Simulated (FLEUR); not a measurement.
# Magnetic state of EuZn2As2 from several starts, part 3 of 3

Aim: find out whether EuZn2As2 carries moments, and which collinear order costs least.

FLEUR MaX-R8.1; PBE with U = 6 eV on Eu f; all-electron FLAPW, Dirac cores, scalar-relativistic bands.

So far, largest spin moment in the muffin-tin sphere (μB): step 2 (start 1: ferro +) 6.96; step 3 (order 2, typed as antiferro q=(0,1/2,0) +-) 6.96.

### Step 5. Spin–orbit coupling, moments along [001]

Level of this step: PBE with U = 6 eV on Eu f; all-electron FLAPW, Dirac cores, scalar-relativistic bands with spin-orbit coupling (FLEUR).

Spin–orbit coupling ties the spins to the lattice and lets orbital moments form.

A new self-consistent run of the start ferro +, with the moments along z. Here n_mmp_mat seeds f states of whole m by Hund's three rules. The k list default-1 (kpts.xml, not shown) is a Γ-centred 10×10×6 mesh.

inp.xml reads:

```
<?xml version="1.0" encoding="UTF-8" standalone="no"?>
<fleurInput fleurInputVersion="0.39">
   <comment>
      EuZn2As2
   </comment>
   <calculationSetup>
      <cutoffs Kmax="3.6" Gmax="10.8" GmaxXC="10.8" numbands="171"/>
      <scfLoop itmax="120" minDistance="0.0001" maxIterBroyd="15" imix="Anderson" alpha="0.05" precondParam="0.0" spinf="2.0" sdNocoIR="T"/>
      <coreElectrons ctail="T" frcor="F" kcrel="0" coretail_lmax="0"/>
      <xcFunctional name="pbe" relativisticCorrections="F"/>
      <magnetism jspins="2"/>
      <soc l_soc="T" theta="0.0" phi="0.0" spav="F"/>
      <expertModes spex="0" secvar="F"/>
      <geometryOptimization l_f="F" forcealpha="1.0" forcemix="BFGS" epsdisp="0.00001" epsforce="0.00001"/>
      <ldaU l_linMix="F" mixParam="0.05" spinf="1.0"/>
   </calculationSetup>
   <cell>
      <bzIntegration valenceElectrons="71.0" mode="hist" fermiSmearingEnergy="0.0055124">
         <kPointListSelection listName="default-1"/>
         <xi:include xmlns:xi="http://www.w3.org/2001/XInclude" href="kpts.xml"> </xi:include>
      </bzIntegration>
      <xi:include xmlns:xi="http://www.w3.org/2001/XInclude" href="sym.xml"> </xi:include>
      <bulkLattice scale="1.0">
         <bravaisMatrix>
            <row-1>    7.9500911685590090    -0.0000000000377945     0.0000000000000000</row-1>
            <row-2>   -3.9750455842606076     6.8849809143768255     0.0000000000000000</row-2>
            <row-3>    0.0000000000000000     0.0000000000000000    13.3936180668266296</row-3>
         </bravaisMatrix>
      </bulkLattice>
   </cell>
   <atomSpecies>
      <species name="Europium (7.001" element="Eu" atomicNumber="63">
         <mtSphere radius="2.8" gridPoints="925" logIncrement="0.014"/>
         <atomicCutoffs lmax="10" lnonsphr="8"/>
         <electronConfig flipSpins="F">
            <coreConfig>(1s1/2) (2s1/2) (2p1/2) (2p3/2) (3s1/2) (3p1/2) (3p3/2) (4s1/2) (3d3/2) (3d5/2) (4p1/2) (4p3/2) (4d3/2) (4d5/2)</coreConfig>
            <valenceConfig>(5s1/2) (5p1/2) (5p3/2) (6s1/2) (4f5/2) (4f7/2)</valenceConfig>
            <stateOccupation state="(4f5/2)" spinUp="3.0" spinDown="0.0"/>
            <stateOccupation state="(4f7/2)" spinUp="4.0" spinDown="0.0"/>
         </electronConfig>
         <energyParameters s="6" p="6" d="5" f="4"/>
         <ldaU l="3" U="6.0" J="0.0" l_amf="F"/>
         <lo type="SCLO" l="0" n="5" eDeriv="0"/>
         <lo type="SCLO" l="1" n="5" eDeriv="0"/>
      </species>
      <species name="Zinc (Zn)" element="Zn" atomicNumber="30">
         <mtSphere radius="2.33" gridPoints="771" logIncrement="0.016"/>
         <atomicCutoffs lmax="8" lnonsphr="6"/>
         <electronConfig flipSpins="F">
            <coreConfig>(1s1/2) (2s1/2) (2p1/2) (2p3/2) (3s1/2) (3p1/2) (3p3/2)</coreConfig>
            <valenceConfig>(4s1/2) (3d3/2) (3d5/2)</valenceConfig>
         </electronConfig>
         <energyParameters s="4" p="4" d="3" f="4"/>
      </species>
      <species name="Arsenic (As)" element="As" atomicNumber="33">
         <mtSphere radius="2.33" gridPoints="771" logIncrement="0.016"/>
         <atomicCutoffs lmax="8" lnonsphr="6"/>
         <electronConfig flipSpins="F">
            <coreConfig>(1s1/2) (2s1/2) (2p1/2) (2p3/2) (3s1/2) (3p1/2) (3p3/2)</coreConfig>
            <valenceConfig>(4s1/2) (3d3/2) (3d5/2) (4p1/2) (4p3/2)</valenceConfig>
            <stateOccupation state="(4p1/2)" spinUp="0.500000" spinDown="0.500000"/>
            <stateOccupation state="(4p3/2)" spinUp="1.000000" spinDown="1.000000"/>
         </electronConfig>
         <energyParameters s="4" p="4" d="3" f="4"/>
      </species>
   </atomSpecies>
   <atomGroups>
      <atomGroup species="Europium (7.001">
         <relPos label="                   1">.0000000000 .0000000000 .0000000000</relPos>
         <force calculate="T" relaxXYZ="TTT"/>
      </atomGroup>
      <atomGroup species="Zinc (Zn)">
         <relPos label="                   2">-1.000/3.000 1.000/3.000 .3675067300</relPos>
         <relPos label="                   3">1.000/3.000 -1.000/3.000 -.3675067300</relPos>
         <force calculate="T" relaxXYZ="TTT"/>
      </atomGroup>
      <atomGroup species="Arsenic (As)">
         <relPos label="                   4">-1.000/3.000 1.000/3.000 -.2669468700</relPos>
         <relPos label="                   5">1.000/3.000 -1.000/3.000 .2669468700</relPos>
         <force calculate="T" relaxXYZ="TTT"/>
      </atomGroup>
   </atomGroups>
   <output dos="F" band="F" slice="F">
      <bandDOS minEnergy="-.5*Htr" maxEnergy="0.5*Htr" sigma="0.015" storeEVData="T"/>
      <plotting iplot="0" polar="F">
         <plot TwoD="T" vec1="  1.0  0.0  0.0" vec2="  0.0  1.0  0.0" vec3="  0.0  0.0  1.0" zero="  0.0  0.0  0.0" file="plot"/>
      </plotting>
      <moessbauerParams electricFieldGradient="F" isomerShift="F" coreHyperfine="F" valenceHyperfine="F"/>
   </output>
</fleurInput>
```

crystal.txt reads:

```
EuZn2As2
&input film=F cartesian=F /
4.20700707106  -0.00000000002  0.00000000000
-2.10350353552  3.64337499744  0.00000000000
0.00000000000  0.00000000000  7.08759745260
1.8897261246
1.0 1.0 1.0

5
63 0.00000000000  0.00000000000  0.00000000000 : 7.001
30 0.66666666667  0.33333333333  0.36750673000
30 0.33333333333  0.66666666667  0.63249327000
33 0.66666666667  0.33333333333  0.73305313000
33 0.33333333333  0.66666666667  0.26694687000

&soc 0.0000000 0.0000000 /
&kpt div1=10 div2=10 div3=6 gamma=T /
```

On the command line:

```sh
OMP_NUM_THREADS=1 inpgen -f crystal.txt > inpgen.log  # inp.xml is then edited as shown
OMP_NUM_THREADS=1 mpirun -n 4 fleur_MPI > fleur.log
```

Log:

```text
[banner, memory and clock lines left out]
Welcome to FLEUR        (www.flapw.de)
      MaX-Release 8.1          (www.max-centre.eu)

 ========== k-point set info ==========
 Selected k-point list: default-1
 k-point list type: mesh
 10 x 10 x 6
 Number of k points: 104

 [... set-up left out ...]
 Iteration:     1   Distance:       7.50858520 me/bohr^3
 Iteration:     2   Distance:       6.39500333 me/bohr^3
 Iteration:     3   Distance:       3.81126873 me/bohr^3
 Iteration:     4   Distance:       2.07420493 me/bohr^3
 Iteration:     5   Distance:       1.31396219 me/bohr^3
 Iteration:     6   Distance:       0.72725313 me/bohr^3
 Iteration:     7   Distance:       0.40179823 me/bohr^3
 Iteration:     8   Distance:       0.20920006 me/bohr^3
 Iteration:     9   Distance:       0.06573820 me/bohr^3
 Iteration:    10   Distance:       0.05633036 me/bohr^3
 Iteration:    11   Distance:       0.00967148 me/bohr^3
 Iteration:    12   Distance:       0.00643658 me/bohr^3
 Iteration:    13   Distance:       0.00328036 me/bohr^3
 Iteration:    14   Distance:       0.00160325 me/bohr^3
 Iteration:    15   Distance:       0.00142338 me/bohr^3
 Iteration:    16   Distance:       0.00114237 me/bohr^3
 Iteration:    17   Distance:       0.00044601 me/bohr^3
 Iteration:    18   Distance:       0.00018469 me/bohr^3
 Iteration:    19   Distance:       0.00010709 me/bohr^3
 Iteration:    20   Distance:       0.00003711 me/bohr^3

 ********************************************************************
 Run finished successfully
 Stop message:
   all done
 ********************************************************************

--- out.xml (last complete iteration) ---
<iteration numberForCurrentRun="   20" overallNumber="   20">
         [... left out ...]
         <bandgap value="0.2024000788" units="eV"/>
         <sumValenceSingleParticleEnergies value="-23.3930155486" units="Htr"/>
         <FermiEnergy value="0.2644368512" units="Htr"/>
         [... left out ...]
         <magneticMomentsInMTSpheres units="muBohr">
            <globalMagMoment atomType="1" vec="0.00000   0.00000   6.94953"/>
            <globalMagMoment atomType="2" vec="0.00000   0.00000  -0.00786"/>
            <globalMagMoment atomType="3" vec="0.00000   0.00000  -0.02788"/>
         </magneticMomentsInMTSpheres>
         <orbitalMomentsInMTSpheres units="muBohr">
            <globalMagMoment atomType="1" vec="0.00000   0.00000  -0.01288"/>
            <globalMagMoment atomType="2" vec="0.00000   0.00000   0.00005"/>
            <globalMagMoment atomType="3" vec="0.00000   0.00000  -0.00003"/>
         </orbitalMomentsInMTSpheres>
         [... left out ...]
         <totalEnergy value="   -18967.0278385758" units="Htr">
            <sumOfEigenvalues value="   -11337.3150488338">
               <coreElectrons value="-11313.9220332851"/>
               <valenceElectrons value="-23.3930155486"/>
            </sumOfEigenvalues>
         [... left out ...]
            <freeEnergy value="-18967.0282142680"/>
            <extrapolationTo0K value="-18967.0280264219"/>
         </totalEnergy>
         [... left out ...]
         <ldaUDensityMatrixConvergence>
            <distance spin="1" distance="0.000000"/>
            <distance spin="2" distance="0.000000"/>
         </ldaUDensityMatrixConvergence>
         <densityConvergence units="me/bohr^3">
            <chargeDensity spin="1" distance="0.0000235501"/>
            <chargeDensity spin="2" distance="0.0000179608"/>
            <overallChargeDensity distance="0.0000371114"/>
            <spinDensity distance="0.0000194201"/>
         </densityConvergence>
      </iteration>
```

Wall time 13 min (4 MPI ranks of Arm Neoverse V1, shared host); peak memory 1.1 GiB.

Spin moment in the muffin-tin sphere by atom:

```csv
atom,spin moment in the muffin-tin sphere (μB)
Eu1,6.95
Zn2,-0.01
Zn3,-0.01
As4,-0.03
As5,-0.03
```

This step gave:

```yaml
free_energy: -516119.1307 eV
program_s_band_gap_on_this_mesh_in_a_metal_only_a_level_spacing: 0.2024 eV
magnetization: 6.991 μB
final_state: ferromagnetic
orbital_moment_along_the_spin: -0.01288 μB
```

Orbital moment in the sphere, along the spin axis by atom:

```csv
atom,"orbital moment in the sphere, along the spin axis (μB)"
Eu1,-0.0129
Zn2,0.0001
Zn3,0.0001
As4,0.0000
As5,0.0000
```

### Step 6. Results

```
lowest state found                                                          : ferromagnetic (typed ferro +)
largest site spin moment                                                    : 6.96 μB
next finished state                                                         : antiferromagnetic, 2.06 meV a seeded atom higher
orbital moment on the atom of largest spin, along its spin (spin–orbit run) : -0.0129 μB
spin plus orbital moment                                                    : Eu 6.94 μB
```

What this shows: The lowest state found is ferromagnetic, reached from the start ferro +, with moments up to 6.96 μB. The two lowest states lie so close that the mesh, the functional or spin–orbit coupling could swap them. The shell is near half filling, where Hund's rules give no orbital moment. Only 2 starts were tried; other patterns of signs, canted and longer-period orders were not. The f shell is half filled, so the spin-only picture is fair.

Comparison with the measured values:

```
        quantity  measured  PBE with U = 6 eV on Eu f, spin plus orbital
moment (Eu) (μB)         7                                 6.94 (-0.9 %)
```

Measured values from pmc:9427830 (2022).

Verdict: The moment is off by -0.9 %. No cell relaxation is part of this session.

[Logs and program files are shortened in this print: banners, set-up blocks, solver, clock and traceback lines can be left out without a mark of their own.]

[Logs are printed without paths, hosts, clocks, repeated set-up lines and the standing remarks that a program may print on its own settings, such as how far it seeks lower states.]

[Hosts, paths, dates, database ids (printed as entryN), source tags and the programs' standing remarks are cut or masked in the printed files.]

[Where a cell is said to come from a database of computed structures, the database is the Materials Project.]
